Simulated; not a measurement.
# Se_N (+1) in a 72-atom cell of GaN (P6_3mc), part 2 of 2

How does the lattice of GaN (P6_3mc) respond to Se_N at charge +1, and which states lie at the filling edge? The model is a cell of 72 host atoms with 1 N taken out and 1 Se put in.

Plane-wave PAW DFT, r2SCAN; relaxation and single points of a defect supercell at fixed charge in a uniform background.

So far: The structure; Relaxing the atoms, r2SCAN.

**3. Single point on the relaxed structure**

Level of this step: plane-wave PAW DFT, r2SCAN; single point of a charged defect supercell on the structure relaxed with r2SCAN; PAW set soft_1.

The relaxed structure is kept and the sampling changed to a 2×2×2 shifted mesh. This run also reports how far each state near the gap is spread.

The sampling is now a 2×2×2 shifted mesh.

File qp1.point/input.yaml:

```yaml
crystal:
  checkpoint: "../qp1.relax.run"
  host: checkpoint
total_charge: 1
basis:
  ecutwfc: 500
  xc_grid: 2
hamiltonian:
  xc: r2scan
  pseudopotentials: { kind: paw, paw: { folder: soft_1 } }
kpoints:
  mp_grid: { grid: [2, 2, 2], shift: [0.5, 0.5, 0.5] }
scf:
  occupations: { method: fermi_dirac, width: 0.01 }
  max_iter: 100
output:
  forces: true
  eigenvalues: true
  charged_corrections:
    epsilon: [5.83, 5.83, 6.02]
    static_epsilon: [10.1, 10.1, 11.19]
    defect_position: [0.555556, 0.444444, 0.437947]
  eigenstates: { localisation: true }
  populations: true
  band_densities: [{ bands: [v1, v1] }, { bands: [c1, c1] }]
  write_density: true
  write_potential: true
  volumetric_format: npy
checkpoint:
  read: "../qp1.relax.run"
  write: "../qp1.point.run"
  compress: false
  write_wavefunctions: false
  write_every: 100000
```

On the command line:

```sh
> dft run input.yaml --threads 8 --pin off --max-ram 15073MiB --backend cpu --events-out ev --progress --plain --runs-dir out
```

Numbers of over 12 decimals in the logs are rounded to 6 here.

What it wrote:

```text
[...]
crystal.checkpoint: the structure is that of <dir>, a `relax` run, at its step 6: its result, under r2scan at a charge of 1 e; 72 atoms read, 0 with a starting moment; crystal.structure_sha256 for this input is
[...]
Crystal: 72 atoms, lattice volume = 818.845 Å³
Basis set: ecut = 500 eV, 20899 PW (Γ), exchange–correlation on 144×144×160 points (8 copies of the dense FFT grid, shifted against one another)
Bands: 401, of which v1, the nominal top of the filled ones, is band 329 counted from 1 (328 counted from 0)
Symmetry: 1 space group operations
[...]
k-points: 4 of 8 (time reversal used)
[...]
Stability of the state it starts from, as read at its close in the unpolarized treatment: not read negative (Ritz values of 1 − χ₀K, real part plus size of imaginary part, from 0.99 to 1.3, by its mixing steps under no symmetry)
[...]
SCF iter   7: F=-155452.311490 eV  HF=-155452.311490 eV  |F-HF|=3.86e-8  |Δ(HF+E_count)|=   5.13e-8  Δρ=3.26e-6  dr2=7.13e-8  dr2_τ=1.00e-8  ethr=1.52e-11  ⟨swp⟩=8.0  Hψ=11208  notcnv=0
SCF 1 converged in 7 iterations: F = -155452.311490 eV  dr2 = 7.13e-8
[...]
SCF converged after 7 iterations
Free energy (F): -155452.311490 eV
[...]
Internal energy: -155452.311490 eV  (E = F + TS)
E sigma→0 (E₀):  -155452.311490 eV
Fermi energy:    11.292670 eV
[...]
--- Forces (eV/Å), atoms counted from 1 ---
  atom   1  Ga    -0.01175296    -0.00563213     0.00435833
  atom   2  Ga     0.00433724    -0.01338174     0.00901302
  atom   3  N      0.01608600    -0.03071098     0.00536235
  [... 7 atoms left out ...]
  atom  11  N      0.03307985     0.02235596    -0.00061297
  [... 14 atoms left out ...]
  atom  26  Ga     0.02075697     0.00719179     0.01081456
  [... 6 atoms left out ...]
  atom  33  Ga    -0.00376555    -0.00087424     0.00307417
  atom  34  Ga     0.00966591    -0.00826107    -0.00190163
  atom  35  Se    -0.01271725     0.00896349    -0.02966741
  [... 1 atom left out ...]
  atom  37  Ga    -0.00891130     0.00280752     0.00147978
  [... 5 atoms left out ...]
  atom  43  N     -0.00252045    -0.02466551    -0.00280554
  [... 14 atoms left out ...]
  atom  58  Ga     0.00361020    -0.02232349     0.01461501
  [... 8 atoms left out ...]
  atom  67  N      0.03398955    -0.00068057     0.00406100
  [... 5 atoms left out ...]
  max |Σ_I F_I| component: 8.53e-3 eV/Å
[...]
F Makov-Payne    = n/a  (the rows are of the electrons' constant alone; dft place-levels tells what screens the charge)
[...]
--- Band table (eV) ---
[...]
[... further k-points left out ...]
--- Löwdin populations: 72 sites ---
  site symbol       q [e]
     0     Ga     12.1318
     1     Ga     12.1280
     2      N      5.8125
  [... 7 atoms left out ...]
    10      N      5.8123
  [... 14 atoms left out ...]
    25     Ga     12.2569
  [... 6 atoms left out ...]
    32     Ga     12.2403
    33     Ga     12.2570
    34     Se     15.9814
  [... 1 atom left out ...]
    36     Ga     12.1360
  [... 5 atoms left out ...]
    42      N      5.8124
  [... 14 atoms left out ...]
    57     Ga     12.2569
  [... 8 atoms left out ...]
    66      N      5.8125
  [... 5 atoms left out ...]
  spilling = 0.001712 (of n_electrons = 658.000000)
--- Band densities, each state counted as filled ---
  window                                       electrons  max residual (eV)  cut levels
  bands: [v1, v1]                               2.000000             2.3e-9           0
  bands: [c1, c1]                               2.000000             1.5e-4           0
```

Wall time 88 s (8 threads of Arm Neoverse V2, shared host); peak memory 7.5 GiB; 11 min of CPU time.

The column dr2 measures how far the density is from self-consistency, as an energy; F and HF (Harris–Foulkes) agree once it is small.

Under r2SCAN at a 2×2×2 shifted mesh the largest force component on this structure is 0.04 eV/Å.

From eigenstates.tsv, first k-point; energies on the run's zero. The participation number counts the atoms that a state is spread over, of 72; bands count from 0.

| spin | band | energy (eV) | occupation | participation | largest share on | share |
| --- | --- | --- | --- | --- | --- | --- |
| both | 323 | 9.081 | 2.00 | 40.1 | N15 | 0.04 |
| both | 324 | 9.118 | 2.00 | 38.1 | Se35 | 0.06 |
| both | 325 | 9.155 | 2.00 | 44.7 | N4 | 0.04 |
| both | 326 | 9.181 | 2.00 | 43.3 | Se35 | 0.05 |
| both | 327 | 9.386 | 2.00 | 47.3 | N60 | 0.04 |
| both | 328 | 9.440 | 2.00 | 46.8 | Se35 | 0.04 |
| both | 329 | 13.565 | 0.00 | 67.2 | N19 | 0.02 |
| both | 330 | 14.229 | 0.00 | 47.0 | Ga26 | 0.06 |
| both | 331 | 14.338 | 0.00 | 55.0 | Ga34 | 0.05 |
| both | 332 | 14.541 | 0.00 | 60.6 | Ga58 | 0.04 |
| both | 333 | 14.566 | 0.00 | 61.5 | Ga33 | 0.03 |

Under r2SCAN at the first k-point of a 2×2×2 shifted mesh, the highest filled state is spread over 47 of 72 atoms, and the lowest empty one, 4.13 eV above it, is spread over 67 of 72 atoms.

Löwdin populations of the atoms near the centre, and their excess over far atoms of the same element, which can also hold differences between inequivalent host sites (the log counts sites from 0):

| atom | distance from the centre (Å) | electrons | excess |
| --- | --- | --- | --- |
| Se35 | 0.05 | 15.981 | - |
| Ga34 | 2.27 | 12.257 | 0.117 |
| Ga58 | 2.28 | 12.257 | 0.117 |
| Ga26 | 2.28 | 12.257 | 0.117 |
| Ga33 | 2.38 | 12.240 | 0.100 |
| Ga37 | 3.21 | 12.136 | -0.004 |
| N43 | 3.22 | 5.812 | -0.002 |
| N11 | 3.22 | 5.812 | -0.002 |

Smooth density of the highest filled band in the ac plane at fractional y = 0.444, through the centre, with atoms of Ga and N and Se within 0.45 Å of it.

Ten even steps from '_' (-0.66 × 1e-2 Å⁻³) to '@' (4.57 × 1e-2 Å⁻³), each cell a mean:
```
......::====--==::........--==--==::......::--++--==::
......::++##****--......::==##++**--......::==##**##--
........::::::::::........::::..::..........::::..::::
......................................................
......................................................
..........::--..............::--..............::--::..
..::........::................::................::....
..::::..............::::..............::..............
......................................................
......................................................
......................................................
........................::::......::..................
......::++++--++::......--==::..----::....::==**--++--
::....::##@@##%%--....::--==..__::==::....::++@@##@@==
........::::::--::......::--::..::--::......::::::--::
......................................................
......................................................
..........::--................................::--....
..::::......::..............::--::..............::....
::::::..............::::......::......::::............
......................................................
......................................................
......................................................
......................................................
```
Columns run along a (9.5 Å), rows up along c (10.4 Å). Atoms in or near the plane, at fractional coordinates: Ga at (0.22, 0.25), N at (0.22, 0.44), Ga at (0.22, 0.75), N at (0.22, 0.94), Ga at (0.56, 0.21), Se at (0.56, 0.43), Ga at (0.56, 0.75), N at (0.56, 0.94), Ga at (0.89, 0.25), N at (0.89, 0.44), Ga at (0.89, 0.75), N at (0.89, 0.94).

Smooth density of the lowest empty band in the ac plane at fractional y = 0.444, through the centre, with atoms of Ga and N and Se within 0.45 Å of it.

Ten even steps from '_' (-1.87 × 1e-2 Å⁻³) to '@' (4.02 × 1e-2 Å⁻³), each cell a mean:
```
--------==++**==----------==****++------------++**++--
--------==####++----------==%%@@**----------==**##**--
----------==++==------------++**==------------==++==--
------------------------------------------------------
--------------------------====--====------------------
----------::..------------==..__--==----------::..----
------------::------------==--::----------------::----
----------------------------====----------------------
------------------------------------------------------
------------------------------------------------------
------------------------------------------------------
------------------------------------------------------
--------==**##++------------------------------**##++--
--------==**##++--------------::------------==**##**--
----------====--------------------------------======--
------------------------------------------------------
------------------------------------------------------
----------::..--------------------------------::..----
------------::----------------::----------------::----
------------------------------::----------------------
----------------------------====----------------------
----------------------------======--------------------
------------------------------------------------------
------------------------------------------------------
```
Columns run along a (9.5 Å), rows up along c (10.4 Å). Atoms in or near the plane, at fractional coordinates: Ga at (0.22, 0.25), N at (0.22, 0.44), Ga at (0.22, 0.75), N at (0.22, 0.94), Ga at (0.56, 0.21), Se at (0.56, 0.43), Ga at (0.56, 0.75), N at (0.56, 0.94), Ga at (0.89, 0.25), N at (0.89, 0.44), Ga at (0.89, 0.75), N at (0.89, 0.94).

Valence density in the ac plane at fractional y = 0.444, through the centre, with atoms of Ga and N and Se within 0.45 Å of it. It is the smooth field of the valence electrons, not physical close to the nuclei.

Ten steps, logarithmic in the rise over the least value, from '0' (0 e/Å³) to '9' (38 e/Å³), each cell a mean:
```
111134432111124432111124432
100134442100134442100134442
000023331000023331000023331
000012210000012210000012211
000024531000014431000014531
100148962000138962000138972
111137751111137852111126752
111112211111112211111111211
000000000000000000000000000
000000000000000000000000000
000000000000000000000000000
111112211000112221000112221
111134432101136752100124442
100134442000148972100134442
000123321000125642000023331
000012210000012221000012210
000014431000011110000014431
000138962000014431000138962
111137852111138962111137852
111112211111127852111112211
000000000011012211010000000
000000000000000000000000000
000000000000000000000000000
111112211011112211011112221
```
Columns run along a (9.5 Å), rows up along c (10.4 Å). Atoms in or near the plane, at fractional coordinates: Ga at (0.22, 0.25), N at (0.22, 0.44), Ga at (0.22, 0.75), N at (0.22, 0.94), Ga at (0.56, 0.21), Se at (0.56, 0.43), Ga at (0.56, 0.75), N at (0.56, 0.94), Ga at (0.89, 0.25), N at (0.89, 0.44), Ga at (0.89, 0.75), N at (0.89, 0.94).

**4. Results**

```json
{"charge": "+1", "total moment": "none, the run has no spin polarisation", "energy gained in the first finished relaxation of this state as set up": "9.05 eV, from the randomly displaced start", "largest displacement from the ideal sites": "0.43 Å", "neighbours of Se35": "Ga 2.29, Ga 2.29, Ga 2.30, Ga 2.33, N 3.22, N 3.22, N 3.22, N 3.22, N 3.22, N 3.22, N 3.23, N 3.23, N 3.23, Ga 3.27 Å", "move of Se35 off its site": "0.05 Å", "highest filled state at the first k-point": "spread over 47 of 72 atoms", "lowest empty state at the first k-point": "4.13 eV above it, spread over 67 of 72 atoms"}
```

What this shows: At charge +1 the cell relaxes by 9.05 eV from its start (a figure that depends in part on that start) in its first finished relaxation; after the last one (r2SCAN) atoms stand up to 0.43 Å from the ideal sites; at the first k-point the highest filled state is spread over 47 of 72 atoms and the lowest empty one lies 4.13 eV above it. The energy fell by 9.048 eV from the randomly displaced start; against the sites as typed, Ga33 ends farthest off, by 0.43 Å, once the mean shift is taken out. Keep in mind: r2SCAN makes the gap too small and tends to spread out bound carriers.

[Logs are printed without paths, hosts, clocks, repeated set-up lines and the standing remarks that a program may print on its own settings, such as how far it seeks lower states.]

[Hosts, paths, dates, database ids (printed as entryN), source tags and the programs' standing remarks are cut or masked in the printed files.]

[A defect's name tells the site on which it was built; relaxed atoms can leave that site.]

[For some hosts the program warned that the k-mesh of the response run may be too coarse for force constants and the static dielectric constant; such warnings are not shown here.]
